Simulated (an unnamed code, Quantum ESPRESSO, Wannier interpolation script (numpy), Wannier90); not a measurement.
# FeNi in the unnamed code and in Quantum ESPRESSO with Wannier90, part 2 of 2

Aim: run one cell of FeNi through two programs and see how far the Hall conductivities agree.

unnamed code, and Quantum ESPRESSO with Wannier90; PBE, plane waves, spinors with spin–orbit coupling; Wannier interpolation.

So far. Step 4 (Interpolation on dense meshes): On the meshes from coarse to fine the spin Hall component z:xy at 200 K reads 101, 123 and 109 (hbar/e) S/cm. The last step changes it by about 14 %, so the sum is not converged. Step 5 (SCF on spinors, Quantum ESPRESSO): The run ends ferromagnetic, in the typed pattern.

## Step 8: Wannier90

Level of this step: PBE plane-wave DFT on spinors with spin-orbit coupling, PseudoDojo norm-conserving fully relativistic potentials; Wannier functions (Wannier90).

The subspace is chosen for smoothness across the zone with the frozen states kept; with no localisation steps the functions are the projections of the trial orbitals on that subspace.

Input file w.win:

```
num_wann = 36
num_bands = 74
exclude_bands = 1-16
dis_win_max = 70.14
dis_froz_max = 21.07
dis_num_iter = 40
dis_conv_tol = 1e-7
dis_mix_ratio = 0.8
num_iter = 0
conv_tol = 1e-6
conv_window = 4
num_print_cycles = 50
guiding_centres = true
spinors = true
spn_formatted = true
write_u_matrices = true
begin projections
f=0.000000,0.000000,0.000000:s;p;d
f=0.500000,0.500000,0.500000:s;p;d
end projections
begin unit_cell_cart
ang
 2.53300000 0.00000000 0.00000000
 0.00000000 2.53300000 0.00000000
 0.00000000 0.00000000 3.58200000
end unit_cell_cart
begin atoms_frac
Fe 0.00000000 0.00000000 0.00000000
Ni 0.50000000 0.50000000 0.50000000
end atoms_frac
mp_grid = 5 5 4
begin kpoints
 0.0000000000 0.0000000000 0.0000000000
 0.0000000000 0.0000000000 0.2500000000
 0.0000000000 0.0000000000 0.5000000000
 ... (the rest of the uniform mesh)
end kpoints
```

The run is started by

```console
$ OMP_NUM_THREADS=1 mpirun -n 2 wannier90.x w > wannier90.out
```

The log of the run:

```text
[excerpt: banners, tables of k-points and intermediate centres left out]
                                    SYSTEM
                                    ------
                              Lattice Vectors (Ang)
                    a_1     2.533000   0.000000   0.000000
                    a_2     0.000000   2.533000   0.000000
                    a_3     0.000000   0.000000   3.582000
                   Unit Cell Volume:      22.98243  (Ang^3)
                        Reciprocal-Space Vectors (Ang^-1)
                    b_1     2.480531   0.000000   0.000000
[...]
 All done: wannier90 exiting
```

Wannier90's subspace iteration was stopped at its cap, which is common practice; the check of the interpolation is the first test of the model.

Numbers from this step:

```
gauge-invariant spread : 18.64 Å²
diagonal spread        : 1.19e-5 Å²
off-diagonal spread    : 15.65 Å²
total spread           : 34.29 Å²
```

Interpolated by postw90 (geninterp) along a path through the zone, the model misses the run's bands near the Fermi energy by 23 meV r.m.s. (252 meV at most).

## Step 9: Sums over the zone

The same sums are made on Wannier90's model.

A script takes Wannier90's subspace and gauge as they are, with no iterations of its own, and reads the exact spin matrices. Pairs of states closer than 0.02 eV are damped in the spin and orbital sums (the key broadening serves the optics alone). Meshes are rounded to multiples of the Wannier mesh, and the results are averaged over the point group, which imposes its zeros and equalities. Vectors are given as (σ_yz, σ_zx, σ_xy). The axis is that of the majority spin, which the programs print as a positive magnetization (up less down electrons); the magnetic moment of electrons points against their spin, so papers that count along it give the other sign.

Input file berry.in:

```
seed = w
model = wannier90
reduce_mesh = true
fermi_energy = 18.07110
temperature = 200
threads = 2
electrons = 18
moments = 0.000 0.000 2.784  0.000 0.000 0.696
meshes = 20 20 16  45 45 36  70 70 56
outer_window = 9.06 70.14
frozen_window = 9.06 21.07
broadening = 0.1
plane = -0.0 -0.5 -0.5  0 1 0  0 0 1
plane_points = 61
node_window = 0.2
node_mesh = 14
```

The run is started by

```console
$ python berry.py berry.in
```

The log of the run:

```text
Wannier interpolation of Berry-phase quantities

 bands 74, functions 36, k-points 100 (5 5 4), neighbours 6
 states in the outer window: 64 to 73; frozen: 20 to 24
 subspace: Omega_I = 18.6431 A^2 [...]; least singular value of the projections 2.65e-01; [...]; share on the trial orbitals 0.9797
 total spread 34.2898 A^2
   n      centre (A)                     spread (A^2)
   1    0.0000    0.0000    0.0000     1.6032
   2    0.0000    0.0000    0.0000     1.6218
   3    0.0000    0.0000    0.0000     1.5464
   4    0.0000    0.0000    0.0000     1.5758
   5    0.0000    0.0000    0.0000     1.5047
   6    0.0000    0.0000    0.0000     1.5453
[...]
sums are averaged over 16 operations of the point group (8 with time reversal)
 Fermi level of the model for 18 electrons at 200 K: 18.0684 eV (-3 meV from the typed one)
 model ready after 15 s

 anomalous Hall conductivity at the Fermi level (S/cm)
   mesh            T = 0: yz          zx          xy    |  T: yz          zx          xy       seconds   points summed
   20   20   16          0.0         0.0      -117.9  |         0.0         0.0      -124.5      16.3      6400
   45   45   36          0.0         0.0      -138.5  |         0.0         0.0      -140.8      19.3      7500
   70   70   56          0.0         0.0      -342.4  |         0.0         0.0      -160.4      72.5     28800
 mesh 20 20 16: spin Hall z:xy x:yz y:zx     107.5     221.0     234.1; orbital    1289.1    1755.9    1523.8; Nernst   0.000   0.000   0.140
 mesh 45 45 36: spin Hall z:xy x:yz y:zx     115.8     182.3     184.7; orbital    1260.6    1809.4    1519.3; Nernst   0.000   0.000  -0.497
 mesh 70 70 56: spin Hall z:xy x:yz y:zx     109.1     313.2     188.7; orbital    1288.7    1786.6    1526.8; Nernst   0.000   0.000  -0.044
 largest part removed by the averaging on the shifted mesh 20 20 16 (noise of model and mesh): ahc 28, shc 139, ohc 43

 at the Fermi level, T = 200 K: states below 18.000, density of states 1.324 /eV a cell
 anomalous Nernst conductivity yz zx xy (A/(m K)):     0.000     0.000    -0.044
 plasma energies xx yy zz (eV):    6.649    6.649    6.139
 spin moment of the model (muB):    0.000    0.000    3.358
 orbital moment about the atoms (muB):   0.0000   0.0000   0.1082
 spin Hall conductivity ((hbar/e) S/cm); rows current, columns field
   x         0.0        0.0        0.0
             0.0        0.0      313.2
             0.0     -188.7        0.0
   y         0.0        0.0     -313.2
             0.0        0.0        0.0
           188.7        0.0        0.0
   z         0.0      109.1        0.0
          -109.1        0.0        0.0
             0.0        0.0        0.0
 orbital (atom-centred) Hall conductivity ((hbar/e) S/cm); rows current, columns field
   x         0.0        0.0        0.0
             0.0        0.0     1786.6
             0.0    -1526.8        0.0
   y         0.0        0.0    -1786.6
             0.0        0.0        0.0
          1526.8        0.0        0.0
   z         0.0     1288.7        0.0
         -1288.7        0.0        0.0
             0.0        0.0        0.0
[...]
curvature map on 61 x 61 points: largest |Omega| x y z (A^2)        0.0        1.4      419.2

 touching points of neighbouring bands within 0.2 eV: 6 found (12 s; the search isn't exhaustive)
    k (fractional)              lower band  E-EF (eV)  Chern number
  -0.2597   0.2323   0.0000       18       0.173 line or unresolved
   0.2323  -0.2597   0.0000       18       0.173 line or unresolved
   0.2520   0.2365   0.0000       18       0.167 line or unresolved
   0.2431   0.2437   0.0000       18       0.165 line or unresolved
  -0.2452  -0.2418   0.0000       18       0.165 line or unresolved
  -0.2418  -0.2452   0.0000       18       0.165 line or unresolved

 done after 146 s
```

It took 2.4 min on 2 threads; peak memory 0.45 GiB; 4.4 min of CPU time.

The model follows the run's bands within 1.5 eV of the Fermi energy to 23 meV r.m.s. and 252 meV at worst, inside the 50 and 400 meV that were set as limits.

On the meshes from coarse to fine the Hall conductivity along the spin axis at 200 K reads -124, -141 and -160 S/cm. The last step changes it by about 12 %, so the sum is not converged.

On the meshes from coarse to fine the spin Hall component z:xy at 200 K reads 108, 116 and 109 (hbar/e) S/cm. The last step changes it by about 6 %.

## Step 10: The two chains compared

Potentials: norm-conserving in the unnamed code, norm-conserving in Quantum ESPRESSO (the same PseudoDojo files). Cutoffs 1070 and 898 eV, self-consistent meshes 8×8×6 and 10×10×8, smearing 0.05 and 0.05 eV.

| quantity | unnamed code | Quantum ESPRESSO |
| --- | --- | --- |
| Hall conductivity along the spin axis (S/cm) | -153 | -160 |
| spin Hall conductivity ((hbar/e) S/cm) | 109 | 109 |
| miss along the path near the Fermi energy, r.m.s. (eV) | 0.01426 | 0.0226 |

The runs together. The anomalous Hall conductivity by shift of the Fermi energy, zero at the neutral filling:

```csv
shift of the Fermi energy (eV),unnamed code (S/cm),Quantum ESPRESSO (S/cm)
-1.50,-177,-131
-1.35,667,439
-1.20,-325,-556
-1.05,-3396,-3233
-0.95,-2984,-2558
-0.80,-1710,-1252
-0.65,-762,-798
-0.50,-764,-746
-0.35,-532,-505
-0.20,-310,-274
-0.05,-153,-146
0.00,-153,-160
0.05,-137,-127
0.20,-61.9,-99.3
0.35,-40.3,0.1
0.50,295,308
0.65,19.3,214
0.80,386,504
0.95,33.4,-145
1.05,-191,-166
1.20,544,459
1.35,-132,-189
1.50,11,156
```

## Step 11: What came out

| Property | Result |
| --- | --- |
| Hall conductivity along the spin axis, the unnamed code | -153 S/cm |
| Hall conductivity along the spin axis, Quantum ESPRESSO | -160 S/cm |
| spin Hall conductivity, the unnamed code | 109 (hbar/e) S/cm |
| spin Hall conductivity, Quantum ESPRESSO | 109 (hbar/e) S/cm |

The Hall conductivities, -153 and -160, differ by 4.4 % of the larger, which lies inside the last mesh step of the sums (20), so no difference between the programs is shown. The spin Hall conductivities, 109 and 109, differ by 0 % of the larger, which lies inside the last mesh step of the sums (15), so no difference between the programs is shown. In doubt for the unnamed code: the spin Hall value (not converged in the mesh; on the coarsest mesh the averaging over the point group removed a part that isn't small against it). A shift of the Fermi energy by ±0.1 eV moves the largest component of the unnamed-code model between -219 and -123 S/cm, so doping, disorder or another functional can change it much. Leaving out the off-diagonal position elements (the tight-binding limit) moves the Hall vector by 3.5 %. In doubt for Quantum ESPRESSO: the Hall value (not converged in the mesh) and the spin Hall value (on the coarsest mesh the averaging over the point group removed a part that isn't small against it). Over the scan the two curves (xy) lie furthest apart at a shift of -1.00 eV (-3733 against -2986), which is 20 % of the larger curve's peak. Both models are summed by one script on like meshes, so this tests the states and the Wannier functions, not the sum. The spin operators differ too: projected for the unnamed code, exact for Quantum ESPRESSO. postw90, at 0 K, on coarse meshes and at the typed Fermi energy, gives a Hall vector of (0, 0, -133) S/cm on 15×15×12 and a spin Hall component z:xy of 59.9 on 15×15×12; sums at 0 K on such meshes scatter, so these are rough checks. The self-consistent runs give net moments of 3.40 and 3.38 μB a cell. In the results only the spin Hall component with the spin along the moments is given; where spin–orbit splittings are small, it also hangs on the damping of close pairs (0.02 eV here). Only the intrinsic part is computed; wherever there are carriers, scattering adds side-jump and skew parts of either sign. The typed magnetic state was kept; it was not shown to be the lowest, and a real sample may order otherwise.

[Logs and program files are shortened in this print: banners, set-up blocks, solver, clock and traceback lines can be left out without a mark of their own.]

[Logs are printed without paths, hosts, clocks, repeated set-up lines and the standing remarks that a program may print on its own settings, such as how far it seeks lower states.]

[Hosts, paths, dates, database ids (printed as entryN), source tags and the programs' standing remarks are cut or masked in the printed files.]

[Where a cell is said to come from a database of computed structures, the database is the Materials Project.]

[Lattice constants of own cells that a recipe calls measured were typed without a cited source.]

[This study's Quantum ESPRESSO runs used version 7.5.]
